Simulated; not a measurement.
# H_S in MgSc2S4 (Fd-3m), charge 0

Wanted: the geometry of H_S at charge 0 in MgSc2S4 (Fd-3m), and the states that it brings. We take a cell of 56 host atoms with 1 S taken out and 1 H put in.

Calculated with an electronic-structure code; plane-wave PAW DFT, PBEsol; relaxation and single points of a defect supercell.

## (1) Set-up

The cell holds 56 atoms: 8 Mg, 16 Sc, 31 S and 1 H. Cell: a = 10.581 Å, b = 10.581 Å, c = 10.581 Å, α = 90.0°, β = 90.0°, γ = 90.0°. It derives from MgSc2S4 (space group Fd-3m). Nearest the centre at fractional (0.383, 0.617, 0.617): H26 at 0.00 Å, Mg6 at 2.44 Å, Sc12 at 2.56 Å, Sc13 at 2.56 Å, Sc18 at 2.56 Å, S55 at 3.50 Å, S41 at 3.50 Å, S40 at 3.50 Å.

Known beforehand: the electronic dielectric constant, 6.61, and the static one, 15.67, from a response run on this crystal (DFPT, PBEsol) at that run's own cell.

The cell's shortest repeat is 10.6 Å.

Spin is on, and the cell's moment is fixed at 1 μB.

## (2) Relaxation, PBEsol

Random displacements of about 0.05 Å break the site symmetry at the start, so that the relaxation can reach a distorted minimum if there is one. Forces are taken at one point at (¼, ¼, ¼). The electron count is odd, so at least one spin is unpaired; this run locks the moment at 1 μB.

The input, q0_M1.relax/input.yaml:

```yaml
crystal:
  lattice:
    - [10.58071308, 0.0, 0.0]
    - [0.0, 10.58071308, 0.0]
    - [0.0, 0.0, 10.58071308]
  atoms:
    - { symbol: Mg, position: [0.0, 0.0, 0.0] }
    - { symbol: Mg, position: [0.0, 0.5, 0.5] }
    - { symbol: Mg, position: [0.5, 0.0, 0.5] }
    - { symbol: Mg, position: [0.5, 0.5, 0.0] }
    - { symbol: Mg, position: [0.25, 0.25, 0.25] }
    - { symbol: Mg, position: [0.25, 0.75, 0.75] }
    - { symbol: Mg, position: [0.75, 0.25, 0.75] }
    - { symbol: Mg, position: [0.75, 0.75, 0.25] }
    - { symbol: Sc, position: [0.125, 0.125, 0.625] }
    - { symbol: Sc, position: [0.125, 0.625, 0.125] }
    - { symbol: Sc, position: [0.625, 0.125, 0.125] }
    - { symbol: Sc, position: [0.625, 0.625, 0.625] }
    - { symbol: Sc, position: [0.375, 0.375, 0.625] }
    - { symbol: Sc, position: [0.375, 0.875, 0.125] }
    - { symbol: Sc, position: [0.875, 0.375, 0.125] }
    - { symbol: Sc, position: [0.875, 0.875, 0.625] }
    - { symbol: Sc, position: [0.375, 0.125, 0.875] }
    - { symbol: Sc, position: [0.375, 0.625, 0.375] }
    - { symbol: Sc, position: [0.875, 0.125, 0.375] }
    - { symbol: Sc, position: [0.875, 0.625, 0.875] }
    - { symbol: Sc, position: [0.125, 0.375, 0.875] }
    - { symbol: Sc, position: [0.125, 0.875, 0.375] }
    - { symbol: Sc, position: [0.625, 0.375, 0.375] }
    - { symbol: Sc, position: [0.625, 0.875, 0.875] }
    - { symbol: S, position: [0.38308278, 0.11691722, 0.11691722] }
    - { symbol: S, position: [0.38308278, 0.61691722, 0.61691722] }
    - { symbol: S, position: [0.88308278, 0.11691722, 0.61691722] }
    - { symbol: S, position: [0.88308278, 0.61691722, 0.11691722] }
    - { symbol: S, position: [0.36691722, 0.36691722, 0.86691722] }
    - { symbol: S, position: [0.36691722, 0.86691722, 0.36691722] }
    - { symbol: S, position: [0.86691722, 0.36691722, 0.36691722] }
    - { symbol: S, position: [0.86691722, 0.86691722, 0.86691722] }
    - { symbol: S, position: [0.36691722, 0.13308278, 0.63308278] }
    - { symbol: S, position: [0.36691722, 0.63308278, 0.13308278] }
    - { symbol: S, position: [0.86691722, 0.13308278, 0.13308278] }
    - { symbol: S, position: [0.86691722, 0.63308278, 0.63308278] }
    - { symbol: S, position: [0.11691722, 0.11691722, 0.38308278] }
    - { symbol: S, position: [0.11691722, 0.61691722, 0.88308278] }
    - { symbol: S, position: [0.61691722, 0.11691722, 0.88308278] }
    - { symbol: S, position: [0.61691722, 0.61691722, 0.38308278] }
    - { symbol: S, position: [0.38308278, 0.38308278, 0.38308278] }
    - { symbol: S, position: [0.38308278, 0.88308278, 0.88308278] }
    - { symbol: S, position: [0.88308278, 0.38308278, 0.88308278] }
    - { symbol: S, position: [0.88308278, 0.88308278, 0.38308278] }
    - { symbol: S, position: [0.13308278, 0.36691722, 0.63308278] }
    - { symbol: S, position: [0.13308278, 0.86691722, 0.13308278] }
    - { symbol: S, position: [0.63308278, 0.36691722, 0.13308278] }
    - { symbol: S, position: [0.63308278, 0.86691722, 0.63308278] }
    - { symbol: S, position: [0.13308278, 0.13308278, 0.86691722] }
    - { symbol: S, position: [0.13308278, 0.63308278, 0.36691722] }
    - { symbol: S, position: [0.63308278, 0.13308278, 0.36691722] }
    - { symbol: S, position: [0.63308278, 0.63308278, 0.86691722] }
    - { symbol: S, position: [0.11691722, 0.38308278, 0.11691722] }
    - { symbol: S, position: [0.11691722, 0.88308278, 0.61691722] }
    - { symbol: S, position: [0.61691722, 0.38308278, 0.61691722] }
    - { symbol: S, position: [0.61691722, 0.88308278, 0.11691722] }
  supercell: [1, 1, 1]
  defects: [{ substitution: { at: 25, symbol: H } }]
basis:
  ecutwfc: 420
  xc_grid: 2
hamiltonian:
  xc: pbesol
kpoints:
  mp_grid: { grid: [1, 1, 1], shift: [0.25, 0.25, 0.25] }
magnetization:
  spin_polarized: true
  initial_magnetization: 1
  spin_locking: { lock_magnetization: hard }
scf:
  occupations: { method: fixed }
  max_iter: 60
output:
  forces: true
  charged_corrections: { epsilon: 6.61, static_epsilon: 15.67 }
relax:
  f_tol: 0.02
  max_steps: 80
  random_displacement: { amplitude: 0.05, seed: 3631 }
checkpoint:
  write: "../q0_M1.relax.run"
  compress: false
  write_wavefunctions: true
  write_every: 100000
```

Started as:

```
$ dft run input.yaml --threads 4 --pin off --max-ram 7536MiB --backend cpu --events-out ev --progress --plain --runs-dir out
```

Numbers of over 12 decimals in the logs are rounded to 6 here.

The log of the run:

```text
[... repeated set-up lines and file paths are left out, and long positions are rounded to six places ...]
Engine: dft, aarch64-unknown-linux-gnu
Pseudopotentials: kind: paw
Pseudopotential: Mg, paw, valence charge 10, recommended cutoff 420 eV (normal), Mg.paw
Pseudopotential: Sc, paw, valence charge 11, recommended cutoff 420 eV (normal), Sc.paw
Pseudopotential: S, paw, valence charge 6, recommended cutoff 420 eV (normal), S.paw
Pseudopotential: H, paw, valence charge 1, recommended cutoff 420 eV (normal), H.paw
Functional definition: PBEsol
  exchange = pbesol_x
  correlation = pbesol_c
Crystal: 56 atoms, lattice volume = 1184.527 Å³
Basis set: ecut = 420 eV, 23031 PW (Γ), exchange–correlation on 144×144×144 points (8 copies of the dense FFT grid, shifted against one another)
Bands: 278, of which v1, the nominal top of the filled ones, is band 222 counted from 1 (221 counted from 0)
Symmetry: 1 space group operations
k-points: 1
Non-local potential: Mg, projectors of the file, l = 0: 3, l = 1: 2, l = 2: 1
Non-local potential: Sc, projectors of the file, l = 0: 3, l = 1: 2, l = 2: 3, l = 3: 1
Non-local potential: S, projectors of the file, l = 0: 2, l = 1: 2, l = 2: 2
Non-local potential: H, projectors of the file, l = 0: 2, l = 1: 1
PAW form: soft (Blöchl's): semilocal exchange-correlation on the pseudo side does not see the compensation charge
PAW frozen core: Mg, regenerated for the run's functional, and the local potential with it (the file was generated under x = pbe(κ = 0.804, μ = 0.219515), c = pbe(β = 0.066725))
PAW frozen core: Sc, regenerated for the run's functional, and the local potential with it (the file was generated under x = pbe(κ = 0.804, μ = 0.219515), c = pbe(β = 0.066725))
PAW frozen core: S, regenerated for the run's functional, and the local potential with it (the file was generated under x = pbe(κ = 0.804, μ = 0.219515), c = pbe(β = 0.066725))
PAW one-centre angular grid: Mg, 110 points (default); XC on 64 Gauss nodes
PAW one-centre angular grid: Sc, 590 points (default); XC on 64 Gauss nodes
PAW one-centre angular grid: S, 110 points (default); XC on 64 Gauss nodes
PAW one-centre angular grid: H, 110 points (default); XC on 64 Gauss nodes
Initial density: superposition of atomic densities (chi_scale 0.1, normalization cell, long waves kept (reshape's long-wave potential 0.14 eV rms))
Starting moments: Σ|m| = 1 μB on 56 of 56 sites
Initial wavefunctions: pseudopotential atomic-orbital guess
Functional: x = pbesol(κ = 0.804, μ = 0.123457), c = pbesol(β = 0.046)
SCF iter   1: F=—  HF=-76631.678563 eV  |F-HF|=—  |Δ(HF+E_count)|=         —  Δρ=1.93e-2 (↑1.93e-2 ↓1.92e-2)  dr2=3.99e1  dr2_m=3.43e-2  M=1.000 μB ∫|m|=1.005 μB  β_m=0.30  ethr=3.10e-3  ⟨swp⟩=3.0  Hψ=1684  notcnv=0  defer=98
preconditioner: auto → Resta (q_TF=auto, 2.316 Å⁻¹)  ε∞=6.9  [insulator: Δε(μ)=0.055 eV  Ē_g=7.028 eV  n_scr=250 (ndim 8)  ℏωp=17.1 eV  f_vac=0.000  ε∞_Penn≈6.9]
spin=Collinear: Resta preconditioning applied to the charge; magnetization (m = ρ↑ − ρ↓) channel mixes plain (no charge-response kernel on spin).
SCF iter   2: F=—  HF=-76626.740197 eV  |F-HF|=—  |Δ(HF+E_count)|=    4.94e0  Δρ=1.27e-2 (↑1.24e-2 ↓1.27e-2)  dr2=1.56e1  dr2_m=8.30e-3  M=1.000 μB ∫|m|=1.006 μB  β_m=0.53  ethr=3.10e-3  ⟨swp⟩=3.0  Hψ=676  notcnv=0  defer=104
SCF iter   3: F=—  HF=-76623.821683 eV  |F-HF|=—  |Δ(HF+E_count)|=    2.92e0  Δρ=4.62e-3 (↑4.62e-3 ↓4.19e-3)  dr2=1.68e0  dr2_m=7.97e-3  M=1.000 μB ∫|m|=1.051 μB  β_m=0.58  ethr=3.10e-3  ⟨swp⟩=2.0  Hψ=654  notcnv=0  defer=104
SCF iter   4: F=—  HF=-76623.690953 eV  |F-HF|=—  |Δ(HF+E_count)|=   1.31e-1  Δρ=2.28e-3 (↑2.28e-3 ↓1.63e-3)  dr2=3.09e-1  dr2_m=4.83e-3  M=1.000 μB ∫|m|=1.080 μB  β_m=0.62  ethr=3.79e-4  ⟨swp⟩=4.0  Hψ=661  notcnv=0  defer=108
SCF iter   5: F=—  HF=-76623.698013 eV  |F-HF|=—  |Δ(HF+E_count)|=   7.06e-3  Δρ=9.41e-4 (↑9.41e-4 ↓8.54e-4)  dr2=5.61e-2  dr2_m=2.82e-4  M=1.000 μB ∫|m|=1.092 μB  β_m=0.71  ethr=6.99e-5  ⟨swp⟩=2.5  Hψ=944  notcnv=0  defer=109
SCF iter   6: F=—  HF=-76623.721351 eV  |F-HF|=—  |Δ(HF+E_count)|=   2.33e-2  Δρ=3.11e-4 (↑3.11e-4 ↓2.84e-4)  dr2=5.81e-3  dr2_m=2.45e-5  M=1.000 μB ∫|m|=1.097 μB  β_m=0.86  ethr=1.27e-5  ⟨swp⟩=3.0  Hψ=651  notcnv=0  defer=109
SCF iter   7: F=—  HF=-76623.728431 eV  |F-HF|=—  |Δ(HF+E_count)|=   7.08e-3  Δρ=2.52e-4 (↑2.52e-4 ↓1.52e-4)  dr2=3.82e-3  dr2_m=5.33e-5  M=1.000 μB ∫|m|=1.097 μB  β_m=0.75  ethr=1.31e-6  ⟨swp⟩=2.0  Hψ=987  notcnv=0  defer=109
SCF iter   8: F=—  HF=-76623.728773 eV  |F-HF|=—  |Δ(HF+E_count)|=   3.42e-4  Δρ=5.14e-5 (↑5.14e-5 ↓4.62e-5)  dr2=1.48e-4  dr2_m=1.25e-6  M=1.000 μB ∫|m|=1.096 μB  β_m=0.87  ethr=8.63e-7  ⟨swp⟩=3.0  Hψ=889  notcnv=0  defer=109
SCF iter   9: F=—  HF=-76623.728925 eV  |F-HF|=—  |Δ(HF+E_count)|=   1.52e-4  Δρ=2.20e-5 (↑2.20e-5 ↓1.79e-5)  dr2=2.95e-5  dr2_m=2.07e-7  M=1.000 μB ∫|m|=1.095 μB  β_m=0.83  ethr=3.33e-8  ⟨swp⟩=2.5  Hψ=842  notcnv=0  defer=109
SCF iter  10: F=—  HF=-76623.728933 eV  |F-HF|=—  |Δ(HF+E_count)|=   8.21e-6  Δρ=9.49e-6 (↑9.49e-6 ↓7.49e-6)  dr2=4.52e-6  dr2_m=6.30e-8  M=1.000 μB ∫|m|=1.095 μB  β_m=0.84  ethr=2.26e-9  ⟨swp⟩=4.0  Hψ=1548  notcnv=0
SCF iter  11: F=-76623.728935 eV  HF=-76623.728935 eV  |F-HF|=1.12e-7  |Δ(HF+E_count)|=   2.17e-6  Δρ=3.16e-6 (↑3.16e-6 ↓2.39e-6)  dr2=5.65e-7  dr2_m=6.80e-9  M=1.000 μB ∫|m|=1.095 μB  ethr=1.02e-9  ⟨swp⟩=3.0  Hψ=1336  notcnv=0
SCF 1 converged in 11 iterations: F = -76623.728935 eV  dr2 = 5.65e-7
  greatest PAW one-centre occupation: 1.000 electrons in one spin orbital (limit 2), on the Mg atom at site 3 (counted from 0), in its partial waves of l = 0
relax step   1: F+E_penalty+E_count = -76623.72893503 eV  Δ(F+E_penalty+E_count) = +0.000e0 eV  max|allowed force component| = 7.103e-1 eV/Å  Δτ_max = 0.0000 Å  (11 SCF iters, dr2 threshold 1.00e-5 eV, accepted)
[... the SCF cycles and remarks between the steps are left out from here to the last step ...]
relax step   2: F+E_penalty+E_count = -76624.34885404 eV  Δ(F+E_penalty+E_count) = -6.199e-1 eV  max|allowed force component| = 2.090e-1 eV/Å  Δτ_max = 0.1950 Å  (8 SCF iters, dr2 threshold 3.15e-5 eV, accepted)
relax step   3: F+E_penalty+E_count = -76624.41137066 eV  Δ(F+E_penalty+E_count) = -6.252e-2 eV  max|allowed force component| = 9.425e-2 eV/Å  Δτ_max = 0.0847 Å  (7 SCF iters, dr2 threshold 2.73e-6 eV, accepted)
relax step   4: F+E_penalty+E_count = -76624.42938920 eV  Δ(F+E_penalty+E_count) = -1.802e-2 eV  max|allowed force component| = 7.385e-2 eV/Å  Δτ_max = 0.0378 Å  (7 SCF iters, dr2 threshold 7.69e-7 eV, accepted)
relax step   5: F+E_penalty+E_count = -76624.44425613 eV  Δ(F+E_penalty+E_count) = -1.487e-2 eV  max|allowed force component| = 9.410e-2 eV/Å  Δτ_max = 0.0925 Å  (7 SCF iters, dr2 threshold 1.11e-6 eV, accepted)
relax step   6: F+E_penalty+E_count = -76624.43326458 eV  Δ(F+E_penalty+E_count) = +1.099e-2 eV  max|allowed force component| = 1.941e-1 eV/Å  Δτ_max = 0.1514 Å  (7 SCF iters, dr2 threshold 5.44e-6 eV, rejected (line search))
relax step   7: F+E_penalty+E_count = -76624.45590648 eV  Δ(F+E_penalty+E_count) = -1.165e-2 eV  max|allowed force component| = 4.684e-2 eV/Å  Δτ_max = 0.0487 Å  (8 SCF iters, accepted)
relax step   8: F+E_penalty+E_count = -76624.45836207 eV  Δ(F+E_penalty+E_count) = -2.456e-3 eV  max|allowed force component| = 5.936e-2 eV/Å  Δτ_max = 0.0976 Å  (7 SCF iters, dr2 threshold 5.44e-7 eV, accepted)
relax step   9: F+E_penalty+E_count = -76624.46106573 eV  Δ(F+E_penalty+E_count) = -2.704e-3 eV  max|allowed force component| = 7.110e-3 eV/Å  Δτ_max = 0.0375 Å  (6 SCF iters, dr2 threshold 8.73e-7 eV, accepted)
iter 1 solved again at ethr=4.13e-11 eV; its pass at ethr=3.10e-3 eV (dr2=1.83e-7 eV) is discarded
SCF iter   1: F=—  HF=-76624.461066 eV  |F-HF|=—  |Δ(HF+E_count)|=         —  Δρ=1.53e-6 (↑1.53e-6 ↓1.32e-6)  dr2=1.83e-7  dr2_m=5.30e-10  M=1.000 μB ∫|m|=1.092 μB  β_m=0.30  ethr=4.13e-11  ⟨swp⟩=1.0  Hψ=1346  notcnv=0  defer=102
SCF iter   2: F=-76624.461066 eV  HF=-76624.461066 eV  |F-HF|=6.29e-9  |Δ(HF+E_count)|=   3.00e-9  Δρ=9.05e-7 (↑9.05e-7 ↓8.69e-7)  dr2=6.83e-8  dr2_m=7.29e-11  M=1.000 μB ∫|m|=1.092 μB  ethr=2.26e-11  ⟨swp⟩=2.0  Hψ=1345  notcnv=0
SCF 10 converged in 2 iterations: F = -76624.461066 eV  dr2 = 6.83e-8
relax step  10: F+E_penalty+E_count = -76624.46106580 eV  Δ(F+E_penalty+E_count) = -7.197e-8 eV  max|allowed force component| = 7.126e-3 eV/Å  Δτ_max = 0.0000 Å  (2 SCF iters, accepted)
NSCF: frozen V_eff on 1 k-points
the band table was solved once a step of the walk had ended and its energy, with any forces and stress, was formed, with the checks that follow a solve (2355 applications of the Hamiltonian). They found nothing against the state; [...]
SCF converged after 2 iterations
Magnetization: 1.0000 μB (222.0000 up, 221.0000 down)
Absolute magnetization: 1.0924 μB (∫|ρ↑−ρ↓|, with the PAW one-centre terms)
Spin contamination: 0.0004 ħ² per cell (⟨S²⟩ above its minimum at these occupations)
Per-site moments (μB) at R_I (Å): [(0.0067812, 1.004606), (0.00760397, 0.997684), (0.00742949, 0.998426), [... 53 left out ...]
Free energy (F): -76624.461066 eV
Harris-Foulkes:  -76624.461066 eV  (|F-HF|=6.29e-9)
Internal energy: -76624.461066 eV  (E = F + TS)
E sigma→0 (E₀):  -76624.461066 eV
Fermi energy:    7.613719 (↑ 7.613719, ↓ 5.603844) eV
--- Per-component energies (eV) ---
  E_band       = -5877.253838
  E_kinetic    = 8142.242368
  E_local      = -33575.847404  (includes V_loc(G=0)·N_el)
  E_nonlocal   = 2950.249478
  E_hartree    = 11963.731534
  E_xc         = -4906.650027
  E_vxc        = -5120.482408  (∫ρ·V_xc dr)
  E_paw        = -35258.456002  (= ΣΔE_a)
  E_vpaw       = -2200.877502  (= ΣTr[D̂ρ^β])
  E_aug_tail   = -0.000854  (compensation charges beyond the density's cutoff)
  E_ewald      = -25944.185886
  E_core_change = 4.455727  (= ΣΔE_core)
  E_smearing   = -0.000000  (= −TS)
  E_closure    = -0.000000  (closes the sum)
  Σ components = -76624.461066   (vs F -76624.461066, Δ=0.00e0)
--- Forces (eV/Å), atoms counted from 1 ---
  atom   1  Mg     0.00171317    -0.00168489    -0.00177082
  atom   2  Mg     0.00066528     0.00110593     0.00042117
  [... 3 atoms left out ...]
  atom   6  Mg    -0.00582262     0.00483129     0.00318117
  [... 5 atoms left out ...]
  atom  12  Sc    -0.00142345    -0.00176792     0.00641869
  atom  13  Sc    -0.00226569     0.00257680    -0.00463350
  [... 4 atoms left out ...]
  atom  18  Sc    -0.00264638    -0.00291952    -0.00152854
  [... 7 atoms left out ...]
  atom  26  H      0.00402006    -0.00476007    -0.00427052
  [... 13 atoms left out ...]
  atom  40  S      0.00500224     0.00033618     0.00022855
  atom  41  S      0.00163326    -0.00114939     0.00103833
  [... 3 atoms left out ...]
  atom  45  S      0.00050894     0.00252292     0.00054191
  [... 4 atoms left out ...]
  atom  50  S     -0.00291711     0.00191614     0.00115574
  [... 4 atoms left out ...]
  atom  55  S      0.00499768    -0.00098526     0.00314589
  [... 1 atom left out ...]
  max |Σ_I F_I| component: 8.56e-5 eV/Å
--- Band table (eV) ---
  k-point 0 ↑: bands = ["-69.0149", "-68.5853", "-68.5784", "-68.5784", [... 270 left out ...] "9.9262", "9.9506", "9.9581", "10.0057"]
  k-point 0 ↓: bands = ["-69.0127", "-68.5818", "-68.5752", "-68.5752", [... 270 left out ...] "9.9437", "9.9687", "9.9787", "10.0250"]
--- Relaxed structure (10 steps of the walk, 9 accepted, 0 SCFs on fresh bases) ---
  F+E_penalty+E_count = -76624.46106580 eV   max|allowed force component| = 7.126e-3 eV/Å
  atoms:
    - { symbol: Mg, position: [-0.000698, 0.000225, 0.000521] }
    - { symbol: Mg, position: [-0.000405, 0.497903, 0.498178] }
    [... 3 atoms left out ...]
    - { symbol: Mg, position: [0.267604, 0.731412, 0.731630] }
    [... 5 atoms left out ...]
    - { symbol: Sc, position: [0.634751, 0.627530, 0.627623] }
    - { symbol: Sc, position: [0.371244, 0.364656, 0.627661] }
    [... 4 atoms left out ...]
    - { symbol: Sc, position: [0.371233, 0.627369, 0.365172] }
    [... 7 atoms left out ...]
    - { symbol: H, position: [0.380526, 0.618264, 0.618179] }
    [... 13 atoms left out ...]
    - { symbol: S, position: [0.610818, 0.619997, 0.388521] }
    - { symbol: S, position: [0.378939, 0.388128, 0.388412] }
    [... 3 atoms left out ...]
    - { symbol: S, position: [0.133390, 0.367885, 0.633165] }
    [... 4 atoms left out ...]
    - { symbol: S, position: [0.133415, 0.632854, 0.368155] }
    [... 4 atoms left out ...]
    - { symbol: S, position: [0.610794, 0.388363, 0.620205] }
    [... 1 atom left out ...]
```

It took 4.1 min on 4 threads of Arm Neoverse V2, shared host; peak memory 3.4 GiB; 16 min of CPU time.

Step by step:

| step | energy less that of the first step (eV) | largest force component (eV/Å) |
| --- | --- | --- |
| 1 | 0.0000 | 0.7103 |
| 2 | -0.6199 | 0.2090 |
| 3 | -0.6824 | 0.0943 |
| 4 | -0.7005 | 0.0739 |
| 5 | -0.7153 | 0.0941 |
| 6 | -0.7043 | 0.1941 |
| 7 | -0.7270 | 0.0468 |
| 8 | -0.7294 | 0.0594 |
| 9 | -0.7321 | 0.0071 |
| 10 | -0.7321 | 0.0071 |

Relaxation step 6 was tried and not accepted.

The atoms that moved most (Å, from the sites as typed, ahead of the random displacement, the mean shift of all atoms taken out):

| atom | dx | dy | dz | length |
| --- | --- | --- | --- | --- |
| Mg6 | 0.193 | -0.197 | -0.197 | 0.339 |
| Sc13 | -0.033 | -0.109 | 0.025 | 0.117 |
| Sc12 | 0.110 | 0.027 | 0.025 | 0.116 |
| Sc18 | -0.033 | 0.025 | -0.107 | 0.114 |
| S55 | -0.058 | 0.056 | 0.032 | 0.086 |
| S40 | -0.057 | 0.033 | 0.055 | 0.086 |
| S41 | -0.037 | 0.053 | 0.054 | 0.084 |
| S42 | -0.024 | -0.053 | -0.052 | 0.078 |

The largest force component ends at 0.0071 eV/Å, within the tolerance of 0.02 eV/Å. The energy fell by 0.73 eV, counted from the randomly displaced start.

Neighbours of H26 at the end:

| atom | distance (Å) |
| --- | --- |
| Mg6 | 2.074 |
| Sc18 | 2.681 |
| Sc13 | 2.687 |
| Sc12 | 2.694 |
| S41 | 3.441 |
| S40 | 3.441 |
| S55 | 3.443 |
| S30 | 3.718 |
| S50 | 3.723 |
| S29 | 3.724 |
| S45 | 3.726 |
| S48 | 3.735 |
| S52 | 3.737 |

(Part 1 of 3 ends here.)

[Logs are printed without paths, hosts, clocks, repeated set-up lines and the standing remarks that a program may print on its own settings, such as how far it seeks lower states.]

[Hosts, paths, dates, database ids (printed as entryN), source tags and the programs' standing remarks are cut or masked in the printed files.]

[A defect's name tells the site on which it was built; relaxed atoms can leave that site.]

[For some hosts the program warned that the k-mesh of the response run may be too coarse for force constants and the static dielectric constant; such warnings are not shown here.]
